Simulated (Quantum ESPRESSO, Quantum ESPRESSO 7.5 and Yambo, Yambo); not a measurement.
# Mg2Si (Fm-3m): G0W0 on several meshes in Yambo

Aim: the GW shift of Mg2Si (Fm-3m) against the k mesh.

Calculated with Quantum ESPRESSO 7.5 and Yambo 5.3.0; PBE and many-body steps on it, plane waves.

Report form: the programs' logs are mostly left out.

## Step 1: The structure

The structure is cubic, space group Fm-3m (No. 225). Conventional cell: a = 6.350 Å, b = 6.350 Å, c = 6.350 Å, α = 90.00°, β = 90.00°, γ = 90.00°. Nearest to Mg lie 4 Si at 2.75 Å. Nearest to Si lie 8 Mg at 2.75 Å. Farther neighbours are not listed.

The cell and positions come from the Crystallography Open Database and are kept as given unless a step says otherwise.

## Step 2: Empty states on the mesh, 2×2×2 mesh, 116 bands

This step: Quantum ESPRESSO 7.5; DFT, PBE, plane waves, norm-conserving pseudopotentials.

The sums over transitions need many empty states on a uniform mesh; this step solves for them.

Contents of pw.in:

```
&control
  calculation = 'nscf'
  prefix = 'x'
  outdir = 'o'
  pseudo_dir = 'pseudo'
/
&system
  ibrav = 0
  nat = 3
  ntyp = 2
  ecutwfc = 76.0
  nbnd = 116
  force_symmorphic = .true.
/
&electrons
  conv_thr = 1e-9
  electron_maxstep = 80
  diago_full_acc = .true.
  diago_thr_init = 5e-6
/
ATOMIC_SPECIES
  Mg 24.305 Mg.upf
  Si 28.085 Si.upf
CELL_PARAMETERS angstrom
  -0.0000000000 3.1750000000 3.1750000000
  3.1750000000 -0.0000000000 3.1750000000
  3.1750000000 3.1750000000 -0.0000000000
ATOMIC_POSITIONS crystal
  Mg 0.2500000000 0.2500000000 0.2500000000
  Mg 0.7500000000 0.7500000000 0.7500000000
  Si 0.0000000000 0.0000000000 0.0000000000
K_POINTS automatic
  2 2 2 0 0 0
```

Command:

```sh
$ OMP_NUM_THREADS=1 mpirun -n 4 pw.x -nk 4 -in pw.in > pw.out
```

Elapsed: 5.3 s, on 4 MPI ranks of Arm Neoverse V1, shared host; peak memory 0.33 GiB.

Numbers from this step:

```yaml
gap: 0.2027 eV
k_of_the_valence_top: 0, 0, 0
k_of_the_conduction_bottom: 0, -0.5, -0.5
least_direct_gap: 1.861 eV
k_points_computed: 3
lowest_point_of_the_top_converged_band_above_the_valence_top: 67.5471 eV
```

On this mesh the gap is 0.203 eV.

The density comes from a self-consistent run that is not shown.

## Step 3: Conversion and set-up

This step: Yambo 5.3.0; conversion and set-up on PBE, plane waves, norm-conserving pseudopotentials.

The states are converted to the many-body program's format and the q mesh is built.

Command:

```sh
$ (cd o/x.save; p2y > p2y.log; mv SAVE ../..); yambo > setup.log
```

## Step 4: 2×2×2

Now the one-shot GW correction: screening in the RPA, then the self-energy of the levels asked for.

This step: G0W0 on PBE, plane waves, norm-conserving pseudopotentials.

Contents of gw13.in:

```
HF_and_locXC
gw0
dyson
ppa
em1d
rim_cut
RandQpts= 1000000
RandGvec= 1 RL
EXXRLvcs= 76 Ry
VXCRLvcs= 304 Ry
Chimod= "HARTREE"
% BndsRnXp
 1 | 116 |
%
NGsBlkXp= 12 Ry
% LongDrXp
 1 | 1 | 1 |
%
% GbndRnge
 1 | 116 |
%
DysSolver= "n"
ExtendOut
PPAPntXp= 27.21138 eV
% QPkrange
 1 | 1 | 11 | 14 |
 3 | 3 | 11 | 14 |
%
```

Command:

```sh
$ OMP_NUM_THREADS=1 mpirun -n 4 yambo -F gw13.in -J gw13 -C gw13 > gw13.log
```

This step gave:

```
G0W0 gap on the points computed              : 0.7308 eV
starting gap on the mesh                     : 0.2027 eV
k of the valence top                         : 0, 0, 0
k of the conduction bottom                   : 0, -0.5, -0.5
least direct G0W0 gap on the computed points : 2.457 eV
Z at the valence top                         : 0.7749
Z at the conduction bottom                   : 0.8006
```

The gap on the mesh goes from 0.20 eV to 0.73 eV, a correction of +0.53 eV.

## Step 5: Empty states on the mesh, 6×6×6 mesh, 116 bands

This step: Quantum ESPRESSO 7.5; DFT, PBE, plane waves, norm-conserving pseudopotentials.

Edit pw.in of step 2 so:

```diff
@@ -32,2 +32,2 @@
 K_POINTS automatic
-  2 2 2 0 0 0
+  6 6 6 0 0 0
```

Command:

```sh
$ OMP_NUM_THREADS=1 mpirun -n 4 pw.x -nk 4 -in pw.in > pw.out
```

Wall time 18 s (4 MPI ranks); peak memory 0.38 GiB.

This step gave:

```
gap                                                           : 0.2027 eV
k of the valence top                                          : 0, 0, 0
k of the conduction bottom                                    : 0, -0.5, -0.5
least direct gap                                              : 1.861 eV
k points computed                                             : 16
lowest point of the top converged band, above the valence top : 67.5471 eV
```

On this mesh the gap is 0.203 eV.

## Step 6: Conversion and set-up

This step: Yambo 5.3.0; conversion and set-up on PBE, plane waves, norm-conserving pseudopotentials.

Command:

```sh
$ (cd o/x.save; p2y > p2y.log; mv SAVE ../..); yambo > setup.log
```

## Step 7: 6×6×6

This step: G0W0 on PBE, plane waves, norm-conserving pseudopotentials.

gw14.in, as its differences from gw13.in of step 4:

```diff
@@ -26,3 +26,3 @@
  1 | 1 | 11 | 14 |
- 3 | 3 | 11 | 14 |
+ 13 | 13 | 11 | 14 |
 %
```

Command:

```sh
$ OMP_NUM_THREADS=1 mpirun -n 4 yambo -F gw14.in -J gw14 -C gw14 > gw14.log
```

Numbers from this step:

```yaml
g0w0_gap_on_the_points_computed: 0.5986 eV
starting_gap_on_the_mesh: 0.2027 eV
k_of_the_valence_top: 0, 0, 0
k_of_the_conduction_bottom: 0, -0.5, -0.5
least_direct_g0w0_gap_on_the_computed_points: 2.322 eV
z_at_the_valence_top: 0.7556
z_at_the_conduction_bottom: 0.7771
```

Against G0W0 in Yambo (2×2×2 mesh, 116 bands, screening to 163.3 eV, Godby-Needs plasmon pole), the gap moves by −0.132 eV.

## Step 8: The runs together

```
  run   mesh  bands  screening cutoff (eV)  DFT gap (eV)  gap on the mesh (eV)  direct (eV)
2×2×2  2×2×2    116                  163.3         0.203                 0.731        2.457
6×6×6  6×6×6    116                  163.3         0.203                 0.599        2.322
```

## Step 9: Outcome

- 2×2×2: 0.731 eV
- 6×6×6: 0.599 eV
- known limits: not at the basis limit; coarse k mesh

6×6×6: −0.132 eV against 2×2×2. Bands and cutoff are finite, so the gap is not at the basis limit. The miss can reach some tenths of an eV and take either sign; the mesh is an error of its own. In the G0W0 runs levels were corrected at 2 k points alone, so a gap called «on the mesh» is the least over those, and an edge elsewhere would be missed. The 2×2×2 mesh is coarse for this cell, which bears on the long-range parts of exchange and screening.

[Paths, hosts, dates, memory and timing lines, banners, echoed tables and standing remarks are left out of the program output.]

[Logs are printed without paths, hosts, clocks, repeated set-up lines and the standing remarks that a program may print on its own settings, such as how far it seeks lower states.]

[Runs of the session that timed out or met a known fault of the program may be left out.]

[Hosts, paths, dates, database ids (printed as entryN), source tags and the programs' standing remarks are cut or masked in the printed files.]
